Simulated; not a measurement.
# V_P (site 1) (0) in a 24-atom cell of CdP2 (Pna2_1), part 2 of 2

Aim: the structure, spin and electronic states of V_P (site 1) in CdP2 (Pna2_1) with charge 0. The model is a cell of 24 host atoms with 1 P taken out.

Plane-wave PAW DFT, LDA; relaxation and single points of a defect supercell.

So far: The structure; Relaxing the atoms, LDA.

## 3. Levels and charges at this geometry

Level of this step: plane-wave PAW DFT, LDA; single point of a neutral defect supercell on the structure relaxed with LDA; PAW set soft_1.

This run also reports how far each state near the gap is spread, and the spin density at the nuclei.

q0_M1.point/input.yaml reads:

```yaml
crystal:
  checkpoint: "../q0_M1.relax.run"
  host: checkpoint
basis:
  ecutwfc: 420
  xc_grid: 2
hamiltonian:
  xc: lda
  pseudopotentials: { kind: paw, paw: { folder: soft_1 }, xc_functional: pbe }
kpoints:
  mp_grid: { grid: [2, 2, 2], shift: [0.5, 0.5, 0.5] }
magnetization:
  spin_polarized: true
  initial_magnetization: 1
  spin_locking: { lock_magnetization: hard }
scf:
  occupations: { method: fixed }
  max_iter: 80
output:
  forces: true
  eigenvalues: true
  charged_corrections:
    epsilon: [9.62, 10.11, 10.42]
    static_epsilon: [11.36, 12.08, 11.43]
    defect_position: [0.416733, 0.680085, 0.313739]
  eigenstates: { localisation: true }
  populations: true
  efg: {}
checkpoint:
  write: "../q0_M1.point.run"
  compress: false
  write_wavefunctions: false
  write_every: 100000
```

Command:

```console
dft run input.yaml --threads 8 --pin off --max-ram 15073MiB --backend cpu --events-out ev --progress --plain --runs-dir out
```

Numbers of over 12 decimals in the logs are rounded to 6 here.

Log:

```text
[...]
crystal.checkpoint: the structure is that of <dir>, a `relax` run, at its step 6: its result, under lda at a charge of 0 e; 23 atoms read, 0 with a starting moment; no density is read with it (checkpoint.read); crystal.structure_sha256 for this input is
Cd: output.efg is read without spin–orbit coupling, which moves field gradients at and beside such atoms by some per cent and up to a factor of two; PAW files take it under magnetization.noncollinear and magnetization.spin_orbit
[...]
Crystal: 23 atoms, lattice volume = 531.409 Å³
Basis set: ecut = 420 eV, 10433 PW (Γ), exchange–correlation on 100×150×150 points (8 copies of the dense FFT grid, shifted against one another)
Bands: 142, of which v1, the nominal top of the filled ones, is band 118 counted from 1 (117 counted from 0)
Symmetry: 1 space group operations
[...]
k-points: 4 of 8 (time reversal used)
[...]
Starting moments: Σ|m| = 1 μB on 23 of 23 sites
[...]
SCF iter   1: F=—  HF=-75838.506644 eV  |F-HF|=—  |Δ(HF+E_count)|=         —  Δρ=2.23e-2 (↑2.23e-2 ↓2.04e-2)  dr2=1.61e1  dr2_m=3.89e-2  M=1.000 μB ∫|m|=1.001 μB  β_m=0.30  ethr=3.10e-3  ⟨swp⟩=6.0  Hψ=4390  notcnv=0  defer=166
[...]
SCF iter  10: F=-75833.415118 eV  HF=-75833.415118 eV  |F-HF|=1.60e-9  |Δ(HF+E_count)|=   1.88e-8  Δρ=1.08e-6 (↑1.08e-6 ↓1.08e-6)  dr2=4.93e-8  dr2_m=9.72e-12  M=1.000 μB ∫|m|=1.012 μB  ethr=4.26e-11  ⟨swp⟩=18.6  Hψ=7164  notcnv=0
SCF 1 converged in 10 iterations: F = -75833.415118 eV  dr2 = 4.93e-8
[...]
SCF converged after 10 iterations
[...]
Magnetization: 1.0000 μB (118.0000 up, 117.0000 down)
Absolute magnetization: 1.0150 μB (∫|ρ↑−ρ↓|, with the PAW one-centre terms)
[...]
Per-site moments (μB) at R_I (Å): [(0.011540, 1.034457), (0.00204488, 1.027526), (0.019064, 1.045285), [... 20 left out ...]
Free energy (F): -75833.415118 eV
[...]
Internal energy: -75833.415118 eV  (E = F + TS)
E sigma→0 (E₀):  -75833.415118 eV
Fermi energy:    7.734047 (↑ 7.734047, ↓ 7.181272) eV
[...]
--- Forces (eV/Å), atoms counted from 1 ---
  atom   1  Cd     0.00157453     0.00210486     0.00088558
  atom   2  Cd     0.00037910    -0.00782918    -0.00249284
  atom   3  Cd    -0.00263333     0.00409933    -0.00232325
  [... 1 atom left out ...]
  atom   5  Cd    -0.00083947    -0.00138593    -0.00227177
  atom   6  Cd     0.00405277     0.00536784     0.00111449
  atom   7  Cd     0.00117022     0.00108580     0.00628270
  atom   8  Cd    -0.00512729     0.00538637    -0.00961723
  [... 4 atoms left out ...]
  atom  13  P     -0.00026793    -0.00127224    -0.00374310
  atom  14  P     -0.00120293    -0.00474841    -0.00269950
  [... 1 atom left out ...]
  atom  16  P      0.00030803    -0.00097191     0.00412292
  [... 1 atom left out ...]
  atom  18  P      0.00502121     0.00038199    -0.00234462
  [... 5 atoms left out ...]
  max |Σ_I F_I| component: 1.60e-5 eV/Å
--- PAW observables at the nuclei: V_zz in 10²¹ V/m², potentials from the cell's mean, atoms counted from 1 ---
  atom   1  Cd V_zz =    -7.209175   η = 0.2376   by run symmetry: allowed
            electrostatic potential = -7704.099589 V   contact ρ = 1088967.592712 e/Å³   contact ρ_s (e/Å³): all electrons +0.502475, valence +0.516948
  [... 2 lines on atoms farther from the defect left out ...]
  atom   3  Cd V_zz =    -6.976948   η = 0.6409   by run symmetry: allowed
[...]
atom   5  Cd V_zz =    -7.457392   η = 0.7322   by run symmetry: allowed
[...]
atom   6  Cd V_zz =   +27.422627   η = 0.3037   by run symmetry: allowed
[...]
atom   7  Cd V_zz =   +25.383895   η = 0.2322   by run symmetry: allowed
[...]
atom   8  Cd V_zz =    -5.733229   η = 0.4757   by run symmetry: allowed
[...]
atom  13  P  V_zz =    -6.997488   η = 0.9083   by run symmetry: allowed
[...]
atom  14  P  V_zz =    -6.413377   η = 0.9242   by run symmetry: allowed
[...]
atom  16  P  V_zz =    -5.679513   η = 0.6223   by run symmetry: allowed
[...]
atom  18  P  V_zz =    -5.601221   η = 0.8544   by run symmetry: allowed
[...]
--- Band table (eV; the first three rows and the last of 8) ---
[...]
[... further k-points left out ...]
--- Löwdin populations: 23 sites ---
  site symbol       q [e]    m [muB]
     0     Cd     18.8142     0.0076
     1     Cd     18.7843     0.0025
     2     Cd     18.8514     0.0223
  [... 1 atom left out ...]
     4     Cd     18.8168     0.0010
     5     Cd     18.8828     0.0072
     6     Cd     18.8721     0.0088
     7     Cd     18.8169     0.0140
  [... 4 atoms left out ...]
    12      P      5.3974     0.0437
    13      P      5.3879     0.0336
  [... 1 atom left out ...]
    15      P      5.6264     0.3253
  [... 1 atom left out ...]
    17      P      5.6648     0.2203
  [... 5 atoms left out ...]
  spilling = 0.011402 (of n_electrons = 235.000000)
```

Run time: 18 s. Hardware: 8 threads of Arm Neoverse V2, shared host; peak memory 2.7 GiB.

States next to the filling edge at the first k-point, on the run's own zero (eigenstates.tsv). The participation number counts the atoms that a state is spread over, of 23; bands count from 0.

| spin | band | energy (eV) | occupation | participation | largest share on | share |
| --- | --- | --- | --- | --- | --- | --- |
| down | 111 | 6.182 | 1.00 | 17.4 | P14 | 0.11 |
| down | 112 | 6.360 | 1.00 | 17.0 | P16 | 0.14 |
| down | 113 | 6.693 | 1.00 | 17.3 | P9 | 0.11 |
| down | 114 | 6.819 | 1.00 | 15.8 | P10 | 0.14 |
| down | 115 | 7.069 | 1.00 | 18.3 | P17 | 0.10 |
| down | 116 | 7.181 | 1.00 | 13.8 | P18 | 0.17 |
| down | 117 | 7.912 | 0.00 | 10.3 | P16 | 0.21 |
| down | 118 | 8.853 | 0.00 | 20.9 | Cd6 | 0.09 |
| down | 119 | 9.068 | 0.00 | 17.7 | Cd7 | 0.14 |
| down | 120 | 9.213 | 0.00 | 20.9 | P20 | 0.07 |
| down | 121 | 9.305 | 0.00 | 20.7 | P17 | 0.07 |
| up | 112 | 6.307 | 1.00 | 18.2 | P16 | 0.12 |
| up | 113 | 6.654 | 1.00 | 17.2 | P9 | 0.11 |
| up | 114 | 6.789 | 1.00 | 15.7 | P10 | 0.14 |
| up | 115 | 7.022 | 1.00 | 18.6 | P17 | 0.09 |
| up | 116 | 7.131 | 1.00 | 13.8 | P18 | 0.17 |
| up | 117 | 7.734 | 1.00 | 10.4 | P16 | 0.20 |
| up | 118 | 8.822 | 0.00 | 20.8 | Cd6 | 0.09 |
| up | 119 | 9.035 | 0.00 | 17.3 | Cd7 | 0.15 |
| up | 120 | 9.179 | 0.00 | 20.9 | P20 | 0.07 |
| up | 121 | 9.274 | 0.00 | 20.8 | P17 | 0.06 |
| up | 122 | 9.317 | 0.00 | 19.7 | Cd6 | 0.09 |

Under LDA at the first k-point of a 2×2×2 shifted mesh, the highest filled state is spin up, spread over 10 of 23 atoms, and the lowest empty one, 0.18 eV above it, is spin down, spread over 10 of 23 atoms.

Valence electrons by atom (Löwdin), nearest atoms first, with the excess over far atoms of the same element, which can also hold differences between inequivalent host sites (the log counts sites from 0):

| atom | distance from the centre (Å) | electrons | excess |
| --- | --- | --- | --- |
| P18 | 1.80 | 5.665 | 0.242 |
| P16 | 2.00 | 5.626 | 0.204 |
| Cd7 | 2.67 | 18.872 | 0.082 |
| Cd6 | 2.93 | 18.883 | 0.093 |
| P14 | 3.45 | 5.388 | -0.035 |
| P13 | 3.56 | 5.397 | -0.025 |
| Cd5 | 3.64 | 18.817 | 0.027 |
| Cd8 | 3.66 | 18.817 | 0.027 |

The largest moments in the atoms' spheres: P16 0.13, P18 0.09, P9 0.02, Cd3 0.02, P13 0.02, P14 0.02 μB.

Isotropic hyperfine couplings from the contact spin densities (Fermi contact term with core polarisation, no dipolar part), the largest:

| atom | isotope | distance from the centre (Å) | contact spin density (e/Å³) | A (MHz) |
| --- | --- | --- | --- | --- |
| P16 | 31P | 2.00 | 1.64 | 441.0 |
| P18 | 31P | 1.80 | 1.53 | 411.9 |
| Cd3 | 111Cd | 3.72 | 2.62 | -369.3 |
| Cd8 | 111Cd | 3.66 | 1.30 | -182.9 |
| Cd7 | 111Cd | 2.67 | 1.00 | -141.2 |
| Cd6 | 111Cd | 2.93 | 0.985 | -138.9 |
| P9 | 31P | 6.03 | 0.322 | 86.4 |
| Cd1 | 111Cd | 3.88 | 0.502 | -70.9 |
| Cd4 | 111Cd | 4.79 | 0.394 | -55.6 |
| P21 | 31P | 4.12 | 0.124 | 33.3 |

## 4. A series in cutoff

q0_M1.s0/input.yaml, as its differences from q0_M1.point/input.yaml of step 3:

```diff
@@ -4,3 +4,3 @@
 basis:
-  ecutwfc: 420
+  ecutwfc: 200
   xc_grid: 2
@@ -25,7 +25,4 @@
     defect_position: [0.416733, 0.680085, 0.313739]
-  eigenstates: { localisation: true }
-  populations: true
-  efg: {}
 checkpoint:
-  write: "../q0_M1.point.run"
+  write: "../q0_M1.s0.run"
   compress: false
```

Single points on the same structure, on Arm Neoverse V2, shared host:

| setting | threads | energy less the last (eV) | largest force (eV/Å) | SCF cycles | time | peak memory (GiB) |
| --- | --- | --- | --- | --- | --- | --- |
| 200 | 8 | 70.7495 | 0.101 | 10 | 5.7 s | 1.1 |
| 300 | 8 | 0.9732 | 0.019 | 10 | 10 s | 1.8 |
| 460 | 8 | 0.0146 | 0.010 | 10 | 19 s | 3.1 |
| 600 | 8 | 0.0045 | 0.010 | 10 | 28 s | 4.3 |
| 700 | 8 | 0.0008 | 0.010 | 10 | 33 s | 5.2 |
| 800 | 8 | 0.0000 | 0.010 | 10 | 42 s | 6.3 |

From the caveats of place-levels on the LDA run of this state at a 2×2×2 shifted mesh, each cut to its opening words:

- charge 0 (1 μB): the far atoms show a dipole or second moment of the defect's charge, for which the correction takes or leaves out 0.079 eV: further moments aren't read, and [...]

## 5. Outcome

| Quantity | Value |
| --- | --- |
| charge | 0 |
| total moment | 1.00 μB, locked in the input |
| energy gained in the first finished relaxation of this state as set up | 0.58 eV, from the randomly displaced start |
| largest displacement from the ideal sites | 0.38 Å |
| atoms nearest to the centre | P 1.80, P 2.00, Cd 2.67, Cd 2.93, P 3.45, P 3.56 Å |
| highest filled state at the first k-point | spin up, spread over 10 of 23 atoms |
| lowest empty state at the first k-point | 0.18 eV above it, spin down, spread over 10 of 23 atoms |
| largest contact hyperfine coupling | 441 MHz (31P, P16) |

What this shows: At charge 0 the cell relaxes by 0.58 eV from its start (a figure that depends in part on that start) in its first finished relaxation; after the last one (LDA) atoms stand up to 0.38 Å from the ideal sites; at the first k-point the highest filled state is spread over 10 of 23 atoms and the lowest empty one lies 0.18 eV above it. place-levels (LDA) holds charge 0 at 1 μB, and puts (+1/0) at 0.59 eV and (0/−1) at 0.63 eV above the valence top, with a gap of 1.31 eV. The energy fell by 0.583 eV from the randomly displaced start; against the sites as typed, Cd6 ends farthest off, by 0.38 Å, once the mean shift is taken out. What this leaves open: the images are only 7.4 Å apart; LDA makes the gap too small and tends to spread out bound carriers; spin–orbit coupling, which can matter with heavy atoms, is left out.

[Logs are printed without paths, hosts, clocks, repeated set-up lines and the standing remarks that a program may print on its own settings, such as how far it seeks lower states.]

[Hosts, paths, dates, database ids (printed as entryN), source tags and the programs' standing remarks are cut or masked in the printed files.]

[A defect's name tells the site on which it was built; relaxed atoms can leave that site.]

[For some hosts the program warned that the k-mesh of the response run may be too coarse for force constants and the static dielectric constant; such warnings are not shown here.]
